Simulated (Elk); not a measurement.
**InP: convergence and level of theory in optics**

Settings are changed, step by step, from a base run on InP. The cell comes from an older database entry, whose edges can differ from later determinations, mostly by under a per cent.

Calculated with Elk 11.2.3 (patched build); DFT, PBE, all-electron APW+lo, Dirac cores, scalar-relativistic bands, independent-particle optical response without local fields.

The database entry behind the starting cell differs from later determinations by our own check (0.1 to 0.3 % short, probably kX units), so it need not match the best structure at ambient conditions.

### Step 1. The starting structure

It takes space group F-43m (No. 216, cubic). Conventional cell: a = 5.861 Å, b = 5.861 Å, c = 5.861 Å, α = 90.00°, β = 90.00°, γ = 90.00°. Nearest to In lie 4 P at 2.54 Å. P has 4 In at 2.54 Å nearest. Farther neighbours are not listed.

### Step 2. Ground state

First the ground state: is it a metal or has it a gap?

This step: DFT, PBE, all-electron APW+lo, Dirac cores, scalar-relativistic bands, ground state (Elk 11.2.3 (patched build)).

Contents of elk.in:

```
tasks
  0
  120

xctype
  20

nempty
  12

lorbcnd
  .true.

rgkmax
  7.0

swidth
  0.0018375

maxscl
  100

epsengy
  1e-05

sppath
  './'

avec
  0.000000000000 5.537842408216 5.537842408216
  5.537842408216 0.000000000000 5.537842408216
  5.537842408216 5.537842408216 0.000000000000

atoms
  2
  'In.in'
  1
  0.000000000000 0.000000000000 0.000000000000   0.000 0.000 0.000
  'P.in'
  1
  0.750000000000 0.750000000000 0.750000000000   0.000 0.000 0.000

ngridk
  10 10 10
```

Run with:

```bash
$ OMP_NUM_THREADS=4 elk
```

Numbers of over 12 decimals in the logs are rounded to 6 here.

Log:

```text
┌─────────────────────────┐
│ Elk code version 11.2.3 │
└─────────────────────────┘

All units are atomic (Hartree, Bohr, etc.)

┌─────────────────────────────────────────────────┐
│ Ground-state run starting from atomic densities │
└─────────────────────────────────────────────────┘

Lattice vectors :
   0.000000000       5.537842408       5.537842408
   5.537842408       0.000000000       5.537842408
   5.537842408       5.537842408       0.000000000

Reciprocal lattice vectors :
 -0.5672954234      0.5672954234      0.5672954234
[...]
species : 1 (In)
   atom 1                    :    47.40502392     (  0.1536797590E-03)
  species : 2 (P)
   atom 1                    :    13.29194433     (  0.3612108420E-03)
 total in muffin-tins        :    60.69696825
 total calculated charge     :    63.99930470
 total charge                :    64.00000000
 error                       :   0.6952976420E-03

┌──────────────────────────────┐
│ Self-consistent loop stopped │
└──────────────────────────────┘

Warning : core states of species 1 leak from the muffin-tin :   0.1536797590E-03

Warning : core states of species 2 leak from the muffin-tin :   0.3612108420E-03

Wrote STATE.OUT
[key lines of the parts left out:]
total energy                :     -6225.3715612491
```

Elapsed: 18 s, on 4 threads of Arm Neoverse V1, shared host; peak memory 0.09 GiB.

Numbers from this step:

```
total energy           : -6225 Ha
Fermi energy           : 4.735 eV
DOS at the Fermi level : 1.55e-4 states/eV/cell
gap on the k-mesh      : 0.7062 eV
direct gap on the mesh : 0.7062 eV
```

There is a gap, 0.71 eV on this mesh (points off the mesh can give less), so no carriers' term is needed.

### Step 3. Independent particles

With the density converged, the vertical transitions are summed over the zone.

This step: DFT, PBE, all-electron APW+lo, Dirac cores, scalar-relativistic bands, independent-particle optical response without local fields (Elk 11.2.3 (patched build)).

Edit elk.in of step 2 so:

```diff
@@ -1,4 +1,6 @@
 tasks
-  0
-  120
+  121
+
+optcomp
+  1 1
 
@@ -17,9 +19,7 @@
 swidth
-  0.0018375
+  0.0055124
 
-maxscl
-  100
-
-epsengy
-  1e-05
+wplot
+  400 100 0
+  0.0 0.51449
```

Run with:

```bash
$ OMP_NUM_THREADS=4 elk
```

Log:

```text
┌─────────────────────────────────┐
│ Elk code version 11.2.3 started │
└─────────────────────────────────┘

Info(readinput): the functional depends on the density's gradient
 muffin-tin radial points multiplied by    2.00000
 (not where nrmtscf is given)

┌────────────────────┐
│ Current task : 121 │
└────────────────────┘
Info(checkmt): changed muffin-tin radius of species 1 (In) from   2.6000 to   2.5707
Info(checkmt): changed muffin-tin radius of species 2 (P) from   2.2000 to   2.1752

Info(dielectric):
 dielectric tensor written to EPSILON_ij.OUT
 optical conductivity written to SIGMA_ij.OUT
 for components
  i = 1, j = 1

┌──────────────────┐
│ Elk code stopped │
└──────────────────┘
```

The job ended after 1.4 s (4 threads; peak memory 0.04 GiB).

Numbers from this step:

* electronic dielectric constant ε∞, mean over x, y and z (by symmetry where fewer were run): 12.81

The Im ε, E ∥ x has structure finer than the step of the table below, so its rows give means over 0.5 eV, whole bins alone (the curve runs from 0 to 14.0 eV). Peaks (eV: height): 0.70: 4.68, 4.20: 24.6, 5.00: 16.8.

Sum at mesh points, not converged in k; values under the direct gap are tails of Lorentzian lines. The Im ε, E ∥ x by photon energy; means over each step:

photon energy (eV), Im ε, E ∥ x and a bar:
```
      0.5        2.2 ###
      1.0        1.9 ###
      1.5        3.1 #####
      2.0        4.7 ########
      2.5        8.5 ##############
      3.0        9.3 ###############
      3.5        9.4 ################
      4.0       17.7 ##############################
      4.5       14.3 ########################
      5.0       14.5 #########################
      5.5        9.3 ###############
      6.0        7.0 ############
      6.5        5.8 #########
      7.0        4.0 ######
      7.5        3.2 #####
      8.0        2.4 ####
      8.5        2.0 ###
      9.0        1.7 ##
      9.5        1.4 ##
     10.0        1.1 #
     10.5        0.9 #
     11.0        0.7 #
     11.5        0.6 
     12.0        0.5 
     12.5        0.5 
     13.0        0.4 
     13.5        0.3
```

### Step 4. RPA with local fields with scissors of 1.5 eV

The induced potential is part of this response.

This step: DFT, PBE, all-electron APW+lo, Dirac cores, scalar-relativistic bands, RPA, optical limit (Elk 11.2.3 (patched build)).

Edit elk.in of step 3 so:

```diff
@@ -1,3 +1,9 @@
 tasks
-  121
+  320
+
+fxctype
+  1
+
+gmaxrf
+  2.0
 
@@ -25,2 +31,5 @@
 
+scissor
+  0.055124
+
 sppath
```

Run with:

```bash
$ OMP_NUM_THREADS=4 elk
```

Log:

```text
┌─────────────────────────────────┐
│ Elk code version 11.2.3 started │
└─────────────────────────────────┘

Info(readinput): the functional depends on the density's gradient
 muffin-tin radial points multiplied by    2.00000
 (not where nrmtscf is given)

┌────────────────────┐
│ Current task : 320 │
└────────────────────┘
Info(checkmt): changed muffin-tin radius of species 1 (In) from   2.6000 to   2.5707
Info(checkmt): changed muffin-tin radius of species 2 (P) from   2.2000 to   2.1752

Info(tddftlr):
 Dielectric tensor written to EPSILON_TDDFT_ij.OUT
 Inverse written to EPSINV_TDDFT_ij.OUT
 Macroscopic part written to EPSM_TDDFT_ij.OUT
 for components
  i = 1, j = 1

 Faraday angle parameters Δδ and Δβ written to FARADAY.OUT
 MOKE Kerr angle written to KERR_TDDFT.OUT
 Magnetic linear dichroism (MLD) spectrum written to MLD.OUT

 Note that the q-vector is zero and therefore the head of the
 tensor is a 3 × 3 matrix and the wings are 3 × ngrf matrices

┌──────────────────┐
│ Elk code stopped │
└──────────────────┘
```

The job ended after 3.9 min (4 threads; peak memory 0.13 GiB; 15 min of CPU time).

Read-outs, printed or worked out from the files:

- electronic dielectric constant ε∞, mean over x, y and z (by symmetry where fewer were run): 8.014
- main peak of Im epsilon, first axis: 5.746 eV

The runs together. Table of Im ε by photon energy; read off at these points:

```
photon energy (eV)  base run  RPA with local fields with scissors of 1.5 eV
             0.000         0                                              -
             0.250     0.407                                         0.0278
             0.500      1.66                                         0.0578
             0.750      4.33                                         0.0933
             1.000      1.38                                          0.139
             1.250      1.26                                          0.208
             1.500      3.19                                          0.328
             1.610      4.79                                          0.420
             1.750      3.44                                          0.617
             2.000      3.58                                           1.80
             2.250      8.92                                           4.47
             2.415      9.71                                           1.98
             2.500      8.91                                           1.46
             2.750      7.85                                           1.28
             3.000      9.74                                           3.10
             3.250      10.5                                           3.37
             3.290      10.8                                           2.99
             3.500      8.73                                           3.32
             3.750      9.49                                           8.32
             4.000      17.7                                           8.47
             4.200      24.6                                           7.01
             4.250      24.0                                           7.18
             4.500      11.9                                           8.77
             4.750      12.0                                           9.48
             5.000      16.8                                           7.79
             5.250      10.8                                           7.83
             5.500      8.65                                           13.3
             5.750      9.47                                           20.3
             6.000      6.59                                           10.7
             6.250      6.31                                           9.30
             6.500      5.76                                           13.6
             6.580      5.54                                           14.2
             6.750      4.77                                           10.8
             7.000      3.84                                           7.14
             7.250      3.53                                           8.14
             7.500      3.09                                           6.05
             7.750      2.97                                           5.51
             8.000      2.32                                           5.53
             8.250      2.15                                           4.91
             8.500      1.93                                           4.24
             8.750      1.79                                           3.54
             9.000      1.59                                           3.21
             9.250      1.68                                           3.18
             9.500      1.41                                           2.54
             9.750      1.02                                           2.31
            10.000      1.13                                           2.15
            10.250      1.13                                           2.07
            10.500     0.858                                           1.65
            10.750     0.747                                           1.86
            11.000     0.724                                           1.67
            11.250     0.630                                           1.32
            11.500     0.602                                           1.17
            11.750     0.553                                           1.36
            12.000     0.483                                           1.15
            12.250     0.484                                          0.920
            12.500     0.482                                          0.931
            12.750     0.458                                          0.776
            13.000     0.438                                          0.714
            13.250     0.351                                          0.676
            13.500     0.318                                          0.586
            13.750     0.280                                          0.520
```

ε∞ goes from 12.8 to 8.01, at 13 times the base run's time with the bands' step included (this step alone took 3.9 min, against 1.4 s). Kernel and scissors change together here, so their effects are mixed.

### Step 5. RPA with local fields with scissors of 2 eV

Local fields let the induced charge screen the field inside the cell, which as a rule lowers ε, most along directions where the density is uneven.

Edit elk.in of step 4 so:

```diff
@@ -32,3 +32,3 @@
 scissor
-  0.055124
+  0.073499
```

Run with:

```bash
$ OMP_NUM_THREADS=4 elk
```

Log:

```text
┌─────────────────────────────────┐
│ Elk code version 11.2.3 started │
└─────────────────────────────────┘

Info(readinput): the functional depends on the density's gradient
 muffin-tin radial points multiplied by    2.00000
 (not where nrmtscf is given)

┌────────────────────┐
│ Current task : 320 │
└────────────────────┘
Info(checkmt): changed muffin-tin radius of species 1 (In) from   2.6000 to   2.5707
Info(checkmt): changed muffin-tin radius of species 2 (P) from   2.2000 to   2.1752

Info(tddftlr):
 Dielectric tensor written to EPSILON_TDDFT_ij.OUT
 Inverse written to EPSINV_TDDFT_ij.OUT
 Macroscopic part written to EPSM_TDDFT_ij.OUT
 for components
  i = 1, j = 1

 Faraday angle parameters Δδ and Δβ written to FARADAY.OUT
 MOKE Kerr angle written to KERR_TDDFT.OUT
 Magnetic linear dichroism (MLD) spectrum written to MLD.OUT

 Note that the q-vector is zero and therefore the head of the
 tensor is a 3 × 3 matrix and the wings are 3 × ngrf matrices

┌──────────────────┐
│ Elk code stopped │
└──────────────────┘
```

Run time: 3.9 min. Hardware: 4 threads; peak memory 0.13 GiB; 15 min of CPU time.

Read-outs, printed or worked out from the files:

| Quantity | Value |
| --- | --- |
| electronic dielectric constant ε∞, mean over x, y and z (by symmetry where fewer were run) | 7.384 |
| main peak of Im epsilon, first axis | 6.247 eV |

The runs together. Table of Im ε by photon energy; read off at these points:

```
photon energy (eV)  base run  RPA with local fields with scissors of 2 eV
             0.000         0                                            -
             0.250     0.407                                       0.0185
             0.500      1.66                                       0.0379
             0.750      4.33                                       0.0595
             1.000      1.38                                       0.0848
             1.250      1.26                                        0.116
             1.500      3.19                                        0.160
             1.610      4.79                                        0.185
             1.750      3.44                                        0.225
             2.000      3.58                                        0.344
             2.250      8.92                                        0.632
             2.415      9.71                                         1.17
             2.500      8.91                                         1.82
             2.750      7.85                                         4.47
             3.000      9.74                                         1.47
             3.250      10.5                                         1.29
             3.290      10.8                                         1.39
             3.500      8.73                                         3.10
             3.750      9.49                                         3.39
             4.000      17.7                                         3.34
             4.200      24.6                                         7.69
             4.250      24.0                                         8.31
             4.500      11.9                                         8.47
             4.750      12.0                                         7.20
             5.000      16.8                                         8.80
             5.250      10.8                                         9.50
             5.500      8.65                                         7.80
             5.750      9.47                                         7.86
             6.000      6.59                                         13.3
             6.250      6.31                                         20.3
             6.500      5.76                                         10.7
             6.750      4.77                                         9.32
             7.000      3.84                                         13.7
             7.070      3.54                                         14.2
             7.250      3.53                                         10.8
             7.500      3.09                                         7.18
             7.750      2.97                                         8.16
             8.000      2.32                                         6.07
             8.250      2.15                                         5.53
             8.500      1.93                                         5.55
             8.750      1.79                                         4.93
             9.000      1.59                                         4.26
             9.250      1.68                                         3.56
             9.500      1.41                                         3.23
             9.750      1.02                                         3.20
            10.000      1.13                                         2.56
            10.250      1.13                                         2.32
            10.500     0.858                                         2.17
            10.750     0.747                                         2.09
            11.000     0.724                                         1.66
            11.250     0.630                                         1.87
            11.500     0.602                                         1.69
            11.750     0.553                                         1.34
            12.000     0.483                                         1.18
            12.250     0.484                                         1.37
            12.500     0.482                                         1.16
            12.750     0.458                                        0.929
            13.000     0.438                                        0.939
            13.250     0.351                                        0.784
            13.500     0.318                                        0.721
            13.750     0.280                                        0.682
```

ε∞ goes from 12.8 to 7.38, at 13 times the base run's time with the bands' step included (this step alone took 3.9 min, against 1.4 s). Kernel and scissors change together here, so their effects are mixed.

(Part 1 of 2 ends here.)

[Machine, clock and banner lines and Python warnings are left out of the logs.]

[Logs are printed without paths, hosts, clocks, repeated set-up lines and the standing remarks that a program may print on its own settings, such as how far it seeks lower states.]

[Hosts, paths, dates, database ids (printed as entryN), source tags and the programs' standing remarks are cut or masked in the printed files.]
